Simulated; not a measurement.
# Charge state +2 of H_Se in CdSe (P6_3mc), part 2 of 2

Wanted: the geometry of H_Se at charge +2 in CdSe (P6_3mc), and the states that it brings. We take a cell of 72 host atoms with 1 Se taken out and 1 H put in.

Plane-wave PAW DFT, r2SCAN; relaxation and single points of a defect supercell at fixed charge in a uniform background.

So far: The starting structure; Relaxing the atoms, r2SCAN.

## (3) Levels and charges at this geometry

Level of this step: plane-wave PAW DFT, r2SCAN; single point of a charged defect supercell on the structure relaxed with r2SCAN; PAW set soft_1.

The relaxed structure is kept and the sampling changed to a 2×2×2 shifted mesh. This run also reports how far each state near the gap is spread, and the spin density at the nuclei.

The sampling is now a 2×2×2 shifted mesh.

Contents of qp2_M1.point/input.yaml:

```yaml
crystal:
  checkpoint: "../qp2_M1.relax.run"
  host: checkpoint
total_charge: 2
basis:
  ecutwfc: 500
  xc_grid: 2
hamiltonian:
  xc: r2scan
  pseudopotentials: { kind: paw, paw: { folder: soft_1 } }
kpoints:
  mp_grid: { grid: [2, 2, 2], shift: [0.5, 0.5, 0.5] }
magnetization:
  spin_polarized: true
  initial_magnetization: 1
  spin_locking: { lock_magnetization: hard }
scf:
  occupations: { method: fermi_dirac, width: 0.01 }
  max_iter: 60
output:
  forces: true
  eigenvalues: true
  charged_corrections:
    epsilon: [8.02, 8.02, 8.09]
    static_epsilon: [11.43, 11.43, 12.09]
    defect_position: [0.555556, 0.444444, 0.437971]
  eigenstates: { localisation: true }
  populations: true
  efg: {}
checkpoint:
  read: "../qp2_M1.relax.run"
  write: "../qp2_M1.point.run"
  compress: false
  write_wavefunctions: false
  write_every: 100000
```

Started as:

```sh
$ dft run input.yaml --threads 5 --pin off --max-ram 37683MiB --backend cuda --events-out ev --progress --plain --runs-dir out
```

Numbers of over 12 decimals in the logs are rounded to 6 here.

The program printed:

```text
[...]
crystal.checkpoint: the structure is that of <dir>, a `relax` run, at its step 16: its result, under r2scan at a charge of 2 e; 72 atoms read, 0 with a starting moment; crystal.structure_sha256 for this input is
Cd: output.efg is read without spin–orbit coupling, which moves field gradients at and beside such atoms by some per cent and up to a factor of two; PAW files take it under magnetization.noncollinear and magnetization.spin_orbit
[...]
concurrent solve slots: 4 of 5 are kept, ahead of what memory takes: no pass of the eigensolver takes more rounds on 4
[...]
GPU FFT provider: cuFFT
GPU libraries: cuBLAS 13.8.2, cuFFT 12.4.0, cuSOLVER 12.3.4
Crystal: 72 atoms, lattice volume = 2079.577 Å³
Basis set: ecut = 500 eV, 52785 PW (Γ), exchange–correlation on 192×192×216 points (8 copies of the dense FFT grid, shifted against one another)
Bands: 768, of which v1, the nominal top of the filled ones, is band 640 counted from 1 (639 counted from 0)
Symmetry: 1 space group operations
[...]
k-points: 4 of 8 (time reversal used)
[...]
Stability of the state it starts from, as read at its close in the collinear treatment: not read, because the mixer in use, unlike msr1, does not test its closes by its own steps (another_mixer); its run was given moments
Starting moments: Σ|m| = 1 μB on 72 of 72 sites; this step starts from the density that it was given
[...]
GPU buffer pool allocated for 995328 grid points (all kernels)
[...]
SCF iter  11: F=-489473.811732 eV  HF=-489473.811732 eV  |F-HF|=9.08e-9  |Δ(HF+E_count)|=   6.71e-8  Δρ=6.20e-7 (↑6.20e-7 ↓5.88e-7)  dr2=2.72e-8  dr2_τ=1.40e-10  dr2_m=3.84e-10  M=1.000 μB ∫|m|=1.132 μB  ethr=7.82e-12  ⟨swp⟩=3.4  Hψ=15282  notcnv=0
SCF 1 converged in 11 iterations: F = -489473.811732 eV  dr2 = 2.72e-8
[...]
this state was not tested for a lower state beside it, because the mixer in use, unlike msr1, does not test its closes by its own steps (another_mixer; see scf.mixing.algorithm and scf.lower_state_search)
SCF converged after 11 iterations
Magnetization: 1.0000 μB (640.0000 up, 639.0000 down)
Absolute magnetization: 1.1166 μB (∫|ρ↑−ρ↓|, with the PAW one-centre terms)
[...]
Per-site moments (μB) at R_I (Å): [(0.00287802, 1.091759), (0.00167651, 1.088572), (0.020777, 1.091591), [... 69 left out ...]
Free energy (F): -489473.811732 eV
[...]
Internal energy: -489473.807710 eV  (E = F + TS)
E sigma→0 (E₀):  -489473.809721 eV
Entropy (-TS):   -0.004023 eV (-0.056 meV/atom)
Fermi energy:    6.333126 (↑ 7.334072, ↓ 6.305441) eV
[...]
--- Forces (eV/Å), atoms counted from 1 ---
  atom   1  Cd     0.04742019    -0.02693167    -0.00110410
  atom   2  Cd    -0.03344774     0.01824804    -0.00784215
  [... 9 atoms left out ...]
  atom  12  Se    -0.02736142    -0.01255137    -0.00794903
  [... 16 atoms left out ...]
  atom  29  Cd    -0.00860218     0.01621541    -0.00226354
  [... 4 atoms left out ...]
  atom  34  Cd    -0.01424551     0.01135446     0.00089852
  [... 1 atom left out ...]
  atom  36  H      0.00528495    -0.00780515    -0.00432660
  atom  37  Cd     0.01477967    -0.01268942     0.01417364
  [... 1 atom left out ...]
  atom  39  Se     0.01790230    -0.00938347    -0.01586167
  [... 4 atoms left out ...]
  atom  44  Se    -0.01130474     0.01164691    -0.00901510
  [... 15 atoms left out ...]
  atom  60  Se    -0.01802829    -0.00441717    -0.00195048
  atom  61  Cd     0.00603207     0.02092828     0.00423255
  [... 6 atoms left out ...]
  atom  68  Se    -0.00686640    -0.00409137     0.02233063
  [... 4 atoms left out ...]
  max |Σ_I F_I| component: 4.96e-3 eV/Å
--- PAW observables at the nuclei: V_zz in 10²¹ V/m², potentials from the cell's mean, atoms counted from 1 ---
  [... 22 lines on atoms farther from the defect left out ...]
  atom  12  Se V_zz =    +4.497220   η = 0.3156   by run symmetry: allowed
            electrostatic potential = -4709.709322 V   contact ρ = 269616.422240 e/Å³   contact ρ_s (e/Å³): all electrons +0.037885, valence +0.010545
  [... 32 lines on atoms farther from the defect left out ...]
  atom  29  Cd V_zz =   +25.692307   η = 0.0357   by run symmetry: allowed
[...]
atom  34  Cd V_zz =   +24.853212   η = 0.0264   by run symmetry: allowed
[...]
atom  36  H  V_zz =    +0.649509   η = 0.2076   by run symmetry: allowed
[...]
atom  37  Cd V_zz =    +5.912153   η = 0.4876   by run symmetry: allowed
[...]
atom  39  Se V_zz =    -1.773547   η = 0.5957   by run symmetry: allowed
[...]
atom  44  Se V_zz =    -1.739500   η = 0.9199   by run symmetry: allowed
[...]
atom  60  Se V_zz =    +4.579495   η = 0.2804   by run symmetry: allowed
[...]
atom  61  Cd V_zz =    +6.028713   η = 0.5004   by run symmetry: allowed
[...]
atom  68  Se V_zz =    -1.975604   η = 0.7806   by run symmetry: allowed
[...]
F Makov-Payne    = n/a  (the rows are of the electrons' constant alone; dft place-levels tells what screens the charge)
[...]
--- Band table (eV; the first three rows and the last of 8) ---
[...]
[... further k-points left out ...]
--- Löwdin populations: 72 sites ---
  site symbol       q [e]    m [muB]
     0     Cd     18.7258     0.0001
     1     Cd     18.7247    -0.0000
  [... 9 atoms left out ...]
    11     Se     17.0446     0.0221
  [... 16 atoms left out ...]
    28     Cd     18.7793    -0.0002
  [... 4 atoms left out ...]
    33     Cd     18.7727    -0.0001
  [... 1 atom left out ...]
    35      H      1.5480     0.0013
    36     Cd     18.7296    -0.0001
  [... 1 atom left out ...]
    38     Se     17.0594     0.0294
  [... 4 atoms left out ...]
    43     Se     17.0640     0.0229
  [... 15 atoms left out ...]
    59     Se     17.0439     0.0227
    60     Cd     18.7312    -0.0001
  [... 6 atoms left out ...]
    67     Se     17.0655     0.0198
  [... 4 atoms left out ...]
  spilling = 0.004801 (of n_electrons = 1279.000000)
```

It took 68 s on 1 × NVIDIA H100 80GB HBM3 with 5 threads of AMD EPYC 7R13 (Zen 3), shared host; peak memory 8.6 GiB; 4.9 min of CPU time.

In the SCF lines HF is the Harris–Foulkes energy and dr2 the Hartree energy of the density residual, in eV; the loop may stop once dr2 is under the threshold and the program's other checks hold. Hψ counts applications of the Hamiltonian.

Under r2SCAN at a 2×2×2 shifted mesh the largest force component on this structure is 0.06 eV/Å.

States next to the filling edge at the first k-point, on the run's own zero (eigenstates.tsv). The participation number counts the atoms that a state is spread over, of 72; bands count from 0.

```tsv
spin	band	energy (eV)	occupation	participation	largest share on	share
down	634	6.022	1.00	43.5	Se71	0.05
down	635	6.073	1.00	43.6	Se16	0.05
down	636	6.091	1.00	42.7	Se32	0.05
down	637	6.108	1.00	41.9	Se15	0.04
down	638	6.234	1.00	45.9	Se23	0.03
down	639	6.285	0.88	45.6	Se71	0.04
down	640	8.734	0.00	55.0	Cd61	0.05
down	641	9.021	0.00	30.2	Cd61	0.09
down	642	9.261	0.00	39.0	Cd29	0.10
down	643	9.537	0.00	45.3	Cd34	0.08
down	644	9.634	0.00	54.1	Cd34	0.05
up	634	5.999	1.00	44.1	Se71	0.04
up	635	6.047	1.00	44.2	Se63	0.05
up	636	6.063	1.00	42.7	Se32	0.05
up	637	6.085	1.00	42.6	Se15	0.04
up	638	6.210	1.00	46.0	Se23	0.03
up	639	6.261	1.00	46.1	Se71	0.04
up	640	8.723	0.00	55.5	Cd61	0.05
up	641	9.012	0.00	30.1	Cd61	0.09
up	642	9.252	0.00	39.2	Cd29	0.10
up	643	9.528	0.00	45.8	Cd34	0.08
up	644	9.626	0.00	54.2	Cd34	0.05
```

Löwdin populations of the atoms near the centre, and their excess over far atoms of the same element, which can also hold differences between inequivalent host sites (the log counts sites from 0):

```tsv
atom	distance from the centre (Å)	electrons	excess
H36	0.86	1.548	-
Cd61	2.37	18.731	0.002
Cd37	2.38	18.730	0.001
Cd29	3.32	18.779	0.050
Cd34	3.37	18.773	0.044
Se60	4.16	17.044	-0.013
Se12	4.17	17.045	-0.013
Se68	4.28	17.065	0.008
```

The atoms' spheres hold 0.74 of the 1 μB, none over 0.03 μB.

Contact couplings A = (2/3) μ0 ge μB gN μN ρs / (2S h), for each element's most abundant magnetic isotope:

```tsv
atom	isotope	distance from the centre (Å)	contact spin density (e/Å³)	A (MHz)
Cd54	111Cd	8.71	-0.293	41.4
Cd65	111Cd	8.00	-0.291	41.0
Cd49	111Cd	7.95	-0.281	39.6
Cd9	111Cd	9.04	-0.279	39.4
Cd1	111Cd	7.98	-0.278	39.2
Cd41	111Cd	9.08	-0.275	38.7
Cd17	111Cd	9.06	-0.264	37.3
Cd22	111Cd	8.69	-0.264	37.2
Cd46	111Cd	6.16	-0.263	37.1
Cd14	111Cd	6.16	-0.254	35.8
```

From the caveats of place-levels on the r2SCAN run of this state at a 2×2×2 shifted mesh, each cut to its opening words:

- charge +2 (1 μB): how wide its charge is, is not read beside other atoms or cores, and a band state would take no correction
- charge +2 (1 μB): a band-filling correction moves a carrier to the host's band edge, which changes its energy by -0.379 eV
- charge +2 (1 μB): its moments are held at its close (magnetization.spin_locking), by a field of 0.028 eV a Bohr magneton, and its energy and levels are of the state that this [...]
- charge +2 (1 μB): flagged: stability check not made

## (4) Summary of results

| Item | Value |
| --- | --- |
| charge | +2 |
| total moment | 1.00 μB, locked in the input |
| energy gained in the first finished relaxation of this state as set up | 1.17 eV, from the randomly displaced start |
| largest displacement from the ideal sites | 0.86 Å |
| neighbours of H36 | Cd 1.94, Cd 1.94, Se 3.74, Se 3.74, Se 3.75, Se 3.75 Å |
| move of H36 off its site | 0.86 Å |
| states at the filling edge | filled in part |

In words: At charge +2 the cell relaxes by 1.17 eV from its start (a figure that depends in part on that start) in its first finished relaxation; after the last one (r2SCAN) atoms stand up to 0.86 Å from the ideal sites. place-levels (r2SCAN) holds charge +2 at 1 μB, and puts (+2/+1) at 0.00 eV (with band filling) above the valence top, with a gap of 1.10 eV. The energy fell by 1.168 eV from the randomly displaced start; against the sites as typed, H36 ends farthest off, by 0.86 Å, once the mean shift is taken out. H36 ends 0.86 Å from where it was put, so the defect's name tells the start alone. Against a neutral run at the same places, place-levels reads the difference in charge as wide (4.83 Å where it is widest against the cell, wide from 1.95 Å); the carrier so read can be that of either run. Under r2SCAN at a 2×2×2 shifted mesh, some levels at the filling edge are filled in part, under a smearing of 0.01 eV. Under r2SCAN at a 2×2×2 shifted mesh, the place-levels run that reads this state adds a band-filling term of -0.38 eV, which it does where it finds carriers beyond a band edge of the host. Under r2SCAN the spin or a carrier reads as spread out; as far as it is, those hyperfine couplings shrink as the cell grows and aren't those of a centre alone. Keep in mind: r2SCAN makes the gap too small and tends to spread out bound carriers; spin–orbit coupling, which can matter with heavy atoms, is left out.

[Logs are printed without paths, hosts, clocks, repeated set-up lines and the standing remarks that a program may print on its own settings, such as how far it seeks lower states.]

[Hosts, paths, dates, database ids (printed as entryN), source tags and the programs' standing remarks are cut or masked in the printed files.]

[A defect's name tells the site on which it was built; relaxed atoms can leave that site.]

[For some hosts the program warned that the k-mesh of the response run may be too coarse for force constants and the static dielectric constant; such warnings are not shown here.]
